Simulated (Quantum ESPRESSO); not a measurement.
# KClO2: valence-band photoemission, part 14 of 16

Wanted: projected DOS of KClO2, weighted into photoemission and X-ray emission spectra, at several levels of theory.

Quantum ESPRESSO 7.5; DFT, PBEsol, plane waves, ultrasoft GBRV pseudopotentials, scalar-relativistic (the session's first sound run).

So far. Step 10 (A coarser DOS mesh: self-consistent run): The run ends at a pressure of 0.12 GPa, with forces up to 0.49 eV/Å. Step 13 (Other settings: self-consistent run: diagonalization = …): Against step 2 (now other solver), the free energy stays within 0.05 meV an atom, the gap on the k-mesh stays at 2.19 eV and the pressure goes from 0.117 GPa to 0.133 GPa. The two runs end at the same energy.

**14. Other settings: self-consistent run: ecutrho = 320.0**

This step: DFT, PBEsol, plane waves, ultrasoft GBRV pseudopotentials, scalar-relativistic; changed: ecutrho = 320.0 (Quantum ESPRESSO 7.5).

Some settings are changed to see whether the read-outs move.

scf.in reads:

```
&control
  calculation = 'scf'
  prefix = 'pes'
  outdir = './tmp'
  pseudo_dir = './pp'
  tprnfor = .true.
  tstress = .true.
/
&system
  ibrav = 0
  nat = 8
  ntyp = 3
  ecutwfc = 40.0
  ecutrho = 320.0
  occupations = 'smearing'
  nbnd = 48
  smearing = 'fd'
  degauss = 0.00147
/
&electrons
  conv_thr = 4.8e-08
  mixing_beta = 0.5
  electron_maxstep = 120
/
ATOMIC_SPECIES
K 39.0983 k_pbesol_v1.4.uspp.F.UPF
Cl 35.4500 cl_pbesol_v1.4.uspp.F.UPF
O 15.9990 o_pbesol_v1.2.uspp.F.UPF
CELL_PARAMETERS angstrom
 3.072300000 -3.189900000 0.000000000
 3.072300000 3.189900000 0.000000000
 0.000000000 0.000000000 7.375500000
ATOMIC_POSITIONS crystal
K 0.000000000 0.000000000 0.500000000
K 0.000000000 0.000000000 0.000000000
Cl 0.468610000 0.531390000 0.750000000
Cl 0.531390000 0.468610000 0.250000000
O 0.881600000 0.531000000 0.250000000
O 0.118400000 0.469000000 0.750000000
O 0.531000000 0.881600000 0.750000000
O 0.469000000 0.118400000 0.250000000
K_POINTS automatic
6 6 4 0 0 0
```

Command:

```bash
$ OMP_NUM_THREADS=1 mpirun -n 4 pw.x -nk 4 -in scf.in > scf.out
```

The program printed:

```text
[banner, memory and clock lines left out]
Program PWSCF v.7.5 starts

          URL

     Message from routine setup:
     using ibrav=0 with symmetry is DISCOURAGED, use correct ibrav instead

     G-vector sticks info

     bravais-lattice index     =            0
     lattice parameter (alat)  =       8.3693  a.u.
     unit-cell volume          =     975.5707 (a.u.)^3
     number of atoms/cell      =            8
     number of atomic types    =            3
     number of electrons       =        56.00
     number of Kohn-Sham states=           48
     kinetic-energy cutoff     =      40.0000  Ry
     charge density cutoff     =     320.0000  Ry
     scf convergence threshold =      4.8E-08
     mixing beta               =       0.5000
     number of iterations used =            8  plain     mixing
     Exchange-correlation= SLA  PW   PSX  PSC
                           (   1   4  10   8   0   0   0)

     celldm(1)=   8.369266  celldm(2)=   0.000000  celldm(3)=   0.000000
     celldm(4)=   0.000000  celldm(5)=   0.000000  celldm(6)=   0.000000

     crystal axes: (cart. coord. in units of alat)
               a(1) = (   0.693705  -0.720259   0.000000 )
               a(2) = (   0.693705   0.720259   0.000000 )
               a(3) = (   0.000000   0.000000   1.665340 )

     reciprocal axes: (cart. coord. in units 2 pi/alat)
               b(1) = (  0.720767 -0.694195  0.000000 )
               b(2) = (  0.720767  0.694195 -0.000000 )
               b(3) = ( -0.000000  0.000000  0.600478 )

     PseudoPot. # 1 for K  read from file:
     ./pp/k_pbesol_v1.4.uspp.F.UPF
     Pseudo is Ultrasoft + core correction, Zval =  9.0
     Generated by new atomic code, or converted to UPF format
     Using radial grid of  841 points,  6 beta functions with:
                l(1) =   0
                l(2) =   0
                l(3) =   1
                l(4) =   1
                l(5) =   2
                l(6) =   2
     Q(r) pseudized with  6 coefficients,  rinner =    1.500   1.500   1.500
                                                       1.500   1.500

     PseudoPot. # 2 for Cl read from file:
     ./pp/cl_pbesol_v1.4.uspp.F.UPF
     Pseudo is Ultrasoft + core correction, Zval =  7.0
     Generated by new atomic code, or converted to UPF format
     Using radial grid of  909 points,  6 beta functions with:
                l(1) =   0
                l(2) =   0
                l(3) =   1
                l(4) =   1
                l(5) =   2
                l(6) =   2
     Q(r) pseudized with  8 coefficients,  rinner =    1.300   1.300   1.300
                                                       1.300   1.300

     PseudoPot. # 3 for O  read from file:
     ./pp/o_pbesol_v1.2.uspp.F.UPF
     Pseudo is Ultrasoft + core correction, Zval =  6.0
     Generated by new atomic code, or converted to UPF format
     Using radial grid of  737 points,  5 beta functions with:
                l(1) =   0
                l(2) =   0
                l(3) =   1
                l(4) =   1
                l(5) =   2
     Q(r) pseudized with  8 coefficients,  rinner =    0.900   0.900   0.900
                                                       0.900   0.900

     atomic species   valence    mass     pseudopotential
     K                 9.00    39.09830     K ( 1.00)
     Cl                7.00    35.45000     Cl( 1.00)
     O                 6.00    15.99900     O ( 1.00)

      8 Sym. Ops., with inversion, found ( 4 have fractional translation)

   Cartesian axes

     site n.     atom                  positions (alat units)
         1        K      tau(   1) = (   0.0000000   0.0000000   0.8326701  )
         2        K      tau(   2) = (   0.0000000   0.0000000   0.0000000  )
         3        Cl     tau(   3) = (   0.6937055   0.0452178   1.2490051  )
         4        Cl     tau(   4) = (   0.6937055  -0.0452178   0.4163350  )
         5        O      tau(   5) = (   0.9799283  -0.2525227   0.4163350  )
         6        O      tau(   6) = (   0.4074826   0.2525227   1.2490051  )
         7        O      tau(   7) = (   0.9799283   0.2525227   1.2490051  )
         8        O      tau(   8) = (   0.4074826  -0.2525227   0.4163350  )

     number of k points=    39  Fermi-Dirac smearing, width (Ry)=  0.0015
                       cart. coord. in units 2pi/alat
        k(    1) = (   0.0000000   0.0000000   0.0000000), wk =   0.0138889
        k(    2) = (   0.0000000   0.0000000   0.1501195), wk =   0.0277778
        k(    3) = (   0.0000000   0.0000000  -0.3002390), wk =   0.0138889
        k(    4) = (   0.1201278   0.1156992   0.0000000), wk =   0.0555556
        k(    5) = (   0.1201278   0.1156992   0.1501195), wk =   0.1111111
        k(    6) = (   0.1201278   0.1156992  -0.3002390), wk =   0.0555556
        k(    7) = (   0.2402557   0.2313983   0.0000000), wk =   0.0555556
        k(    8) = (   0.2402557   0.2313983   0.1501195), wk =   0.1111111
        k(    9) = (   0.2402557   0.2313983  -0.3002390), wk =   0.0555556
        k(   10) = (  -0.3603835  -0.3470975   0.0000000), wk =   0.0277778
        k(   11) = (  -0.3603835  -0.3470975   0.1501195), wk =   0.0555556
        k(   12) = (  -0.3603835  -0.3470975  -0.3002390), wk =   0.0277778
        k(   13) = (   0.2402557   0.0000000   0.0000000), wk =   0.0277778
        k(   14) = (   0.2402557   0.0000000   0.1501195), wk =   0.0555556
        k(   15) = (   0.2402557   0.0000000  -0.3002390), wk =   0.0277778
        k(   16) = (   0.3603835   0.1156992   0.0000000), wk =   0.0555556
[...]
k(   32) = (  -0.1201278  -0.5784958   0.1501195), wk =   0.1111111
        k(   33) = (  -0.1201278  -0.5784958  -0.3002390), wk =   0.0555556
        k(   34) = (  -0.0000000  -0.4627966   0.0000000), wk =   0.0277778
        k(   35) = (  -0.0000000  -0.4627966   0.1501195), wk =   0.0555556
        k(   36) = (  -0.0000000  -0.4627966  -0.3002390), wk =   0.0277778
        k(   37) = (  -0.7207670   0.0000000   0.0000000), wk =   0.0138889
        k(   38) = (  -0.7207670   0.0000000   0.1501195), wk =   0.0277778
        k(   39) = (  -0.7207670   0.0000000  -0.3002390), wk =   0.0138889

     Dense  grid:    94209 G-vectors     FFT dimensions: (  48,  48,  80)

     Smooth grid:    33331 G-vectors     FFT dimensions: (  36,  36,  60)

     Initial potential from superposition of free atoms

     starting charge      54.9926, renormalised to      56.0000

     negative rho (up, down):  2.968E-02 0.000E+00
     Starting wfcs are   40 randomized atomic wfcs +    8 random wfcs

     per-process dynamical memory:    93.2 Mb

[...]
iteration #  6     ecut=    40.00 Ry     beta= 0.50
     Davidson diagonalization with overlap
     ethr =  8.52E-08,  avg # of iterations =  5.4

     negative rho (up, down):  2.537E-02 0.000E+00

     total energy              =    -309.00080067 Ry
     estimated scf accuracy    <       0.00000315 Ry

     iteration #  7     ecut=    40.00 Ry     beta= 0.50
     Davidson diagonalization with overlap
     ethr =  5.63E-09,  avg # of iterations =  5.4

     negative rho (up, down):  2.535E-02 0.000E+00

     total energy              =    -309.00080236 Ry
     estimated scf accuracy    <       0.00000058 Ry

     iteration #  8     ecut=    40.00 Ry     beta= 0.50
     Davidson diagonalization with overlap
     ethr =  1.03E-09,  avg # of iterations =  2.2

     negative rho (up, down):  2.535E-02 0.000E+00

     End of self-consistent calculation

          k = 0.0000 0.0000 0.0000 (  4171 PWs)   bands (ev):

   -24.5674 -24.5310 -18.6526 -18.6332 -15.0301 -15.0301  -8.7156  -8.2603
    -8.1431  -8.0997  -8.0738  -8.0613  -7.9835  -7.7327  -3.3217  -3.3080
    -3.2698  -3.1276  -2.7439  -1.8427   1.3421   1.5194   1.5320   1.5856
     1.8075   1.8376   4.2534   4.7452   7.8805   9.2288   9.4879   9.6387
     9.7645  10.2409  10.5612  11.7060  11.9839  12.2311  12.7459  13.0049
    13.0691  13.5681  13.6947  13.8301  13.8478  14.0492  14.1526  15.7095

          k = 0.0000 0.0000 0.1501 (  4176 PWs)   bands (ev):

   -24.5621 -24.5364 -18.6497 -18.6360 -15.0301 -15.0301  -8.6643  -8.3598
    -8.1333  -8.0943  -8.0836  -8.0670  -7.9166  -7.7554  -3.3038  -3.3029
    -3.2759  -3.1804  -2.5969  -1.9754   1.3755   1.5083   1.5647   1.6154
     1.7770   1.7944   4.3198   4.6658   8.0910   9.0578   9.5056   9.6127
     9.8399  10.3758  10.5414  11.6921  11.9031  12.3351  12.3846  12.9095
    13.0690  13.2973  13.7268  13.8734  13.8989  14.0659  14.3927  15.3294

          k = 0.0000 0.0000-0.3002 (  4188 PWs)   bands (ev):

   -24.5493 -24.5493 -18.6428 -18.6428 -15.0301 -15.0301  -8.5290  -8.5290
    -8.1087  -8.1087  -8.0810  -8.0810  -7.8210  -7.8210  -3.2899  -3.2899
    -3.2539  -3.2539  -2.2844  -2.2844   1.4465   1.4465   1.6572   1.6572
     1.7191   1.7191   4.4866   4.4866   8.5911   8.5911   9.5548   9.5548
[...]
k = 0.1201 0.1157 0.0000 (  4193 PWs)   bands (ev):

[...]
k = 0.1201 0.1157 0.1501 (  4178 PWs)   bands (ev):

[...]
k = 0.1201 0.1157-0.3002 (  4178 PWs)   bands (ev):

[...]
k = 0.2403 0.2314 0.0000 (  4164 PWs)   bands (ev):

[...]
k = 0.2403 0.2314 0.1501 (  4181 PWs)   bands (ev):

[...]
k = 0.2403 0.2314-0.3002 (  4168 PWs)   bands (ev):

[...]
k =-0.3604-0.3471 0.0000 (  4166 PWs)   bands (ev):

[...]
k =-0.3604-0.3471 0.1501 (  4170 PWs)   bands (ev):

[...]
k =-0.3604-0.3471-0.3002 (  4172 PWs)   bands (ev):

[...]
k = 0.2403 0.0000 0.0000 (  4166 PWs)   bands (ev):

[...]
k = 0.2403 0.0000 0.1501 (  4171 PWs)   bands (ev):

[...]
k = 0.2403 0.0000-0.3002 (  4162 PWs)   bands (ev):

[...]
k = 0.3604 0.1157 0.0000 (  4165 PWs)   bands (ev):

[...]
k = 0.3604 0.1157 0.1501 (  4167 PWs)   bands (ev):

[...]
k = 0.3604 0.1157-0.3002 (  4172 PWs)   bands (ev):

[...]
k =-0.2403-0.4628 0.0000 (  4157 PWs)   bands (ev):

[...]
k =-0.2403-0.4628 0.1501 (  4168 PWs)   bands (ev):

[...]
k =-0.2403-0.4628-0.3002 (  4160 PWs)   bands (ev):

[...]
k =-0.1201-0.3471 0.0000 (  4167 PWs)   bands (ev):

[...]
k =-0.1201-0.3471 0.1501 (  4170 PWs)   bands (ev):

[...]
k =-0.1201-0.3471-0.3002 (  4174 PWs)   bands (ev):

[...]
k = 0.0000-0.2314 0.0000 (  4186 PWs)   bands (ev):

[...]
k = 0.0000-0.2314 0.1501 (  4176 PWs)   bands (ev):

[...]
k = 0.0000-0.2314-0.3002 (  4176 PWs)   bands (ev):

[...]
k = 0.4805 0.0000 0.0000 (  4148 PWs)   bands (ev):

[...]
k = 0.4805 0.0000 0.1501 (  4168 PWs)   bands (ev):

[...]
k = 0.4805 0.0000-0.3002 (  4170 PWs)   bands (ev):

[...]
k =-0.1201-0.5785 0.0000 (  4143 PWs)   bands (ev):

[...]
k =-0.1201-0.5785 0.1501 (  4163 PWs)   bands (ev):

[...]
k =-0.1201-0.5785-0.3002 (  4160 PWs)   bands (ev):

[...]
k =-0.0000-0.4628 0.0000 (  4166 PWs)   bands (ev):

[...]
k =-0.0000-0.4628 0.1501 (  4161 PWs)   bands (ev):

[...]
k =-0.0000-0.4628-0.3002 (  4170 PWs)   bands (ev):

[...]
k =-0.7208 0.0000 0.0000 (  4148 PWs)   bands (ev):

[...]
k =-0.7208 0.0000 0.1501 (  4140 PWs)   bands (ev):

[...]
9.9528  11.6349  11.9412  12.8706  13.0601  13.0742  13.1151  13.3483
    13.5787  13.8430  14.0225  14.1327  14.1924  14.2948  14.3753  14.4993

          k =-0.7208 0.0000-0.3002 (  4148 PWs)   bands (ev):

   -24.5395 -24.5395 -18.5200 -18.5200 -15.1996 -15.1996  -9.1460  -9.1460
    -8.1755  -8.1755  -8.1168  -8.1168  -7.9935  -7.9935  -2.3715  -2.3715
    -2.2239  -2.2239  -2.0123  -2.0123   1.4514   1.4514   1.5132   1.5132
     2.1382   2.1382   3.8494   3.8494   7.0460   7.0460   7.1420   7.1420
    10.7742  10.7742  12.6776  12.6776  13.0346  13.0346  13.3845  13.3845
    13.4149  13.4149  13.8301  13.8301  14.1376  14.1376  14.4391  14.4391

     the Fermi energy is     6.3380 ev

!    total energy              =    -309.00080244 Ry
     estimated scf accuracy    <       0.00000003 Ry
     smearing contrib. (-TS)   =      -0.00000000 Ry
     internal energy E=F+TS    =    -309.00080244 Ry

     The total energy is F=E-TS. E is the sum of the following terms:
     one-electron contribution =    -118.28046352 Ry
     hartree contribution      =      83.28635029 Ry
     xc contribution           =     -65.43551834 Ry
     ewald contribution        =    -208.57117087 Ry

     convergence has been achieved in   8 iterations

     negative rho (up, down):  2.535E-02 0.000E+00

     Forces acting on atoms (cartesian axes, Ry/au):

     atom    1 type  1   force =     0.00000000    0.00000000    0.00000000
     atom    2 type  1   force =     0.00000000    0.00000000    0.00000000
     atom    3 type  2   force =    -0.00000000   -0.01910172    0.00000000
     atom    4 type  2   force =     0.00000000    0.01910172   -0.00000000
     atom    5 type  3   force =     0.01603409   -0.00904314    0.00000000
     atom    6 type  3   force =    -0.01603409    0.00904314    0.00000000
     atom    7 type  3   force =     0.01603409    0.00904314    0.00000000
     atom    8 type  3   force =    -0.01603409   -0.00904314    0.00000000

     Total force =     0.045664     Total SCF correction =     0.000479

     Computing stress (Cartesian axis) and pressure

     negative rho (up, down):  2.535E-02 0.000E+00
          total   stress  (Ry/bohr**3)                   (kbar)     P=        1.09
   0.00007227  -0.00000000   0.00000000           10.63       -0.00        0.00
  -0.00000000   0.00000617   0.00000000           -0.00        0.91        0.00
   0.00000000   0.00000000  -0.00005623            0.00        0.00       -8.27

     XML data file, charge density, pseudopotentials, collected wavefunctions

                                        0.00s GPU  (     477 calls)
```

It took 49 s on 4 MPI ranks of Arm Neoverse V1, shared host.

Numbers from this step:

| Quantity | Value |
| --- | --- |
| free energy | -4204.1701 eV |
| Fermi energy | 6.338 eV |
| pressure | 0.1090 GPa |

Against step 2 (now other density grid), the free energy stays within 0.05 meV an atom, the gap on the k-mesh stays at 2.19 eV and the pressure goes from 0.117 GPa to 0.109 GPa. The total energy is settled to 1 meV an atom between these two settings.

(Part 14 of 16 ends here.)

[Logs are printed without paths, hosts, clocks, repeated set-up lines and the standing remarks that a program may print on its own settings, such as how far it seeks lower states.]

[Hosts, paths, dates, database ids (printed as entryN), source tags and the programs' standing remarks are cut or masked in the printed files.]

[Maps of the electrostatic potential energy from the unnamed code leave out the sawtooth potential of an applied field or a dipole correction, so their vacuum need not be flat; work functions include it.]

[Peak lists hold at most the 14 tallest peaks of each spectrum; further lines can be left out.]
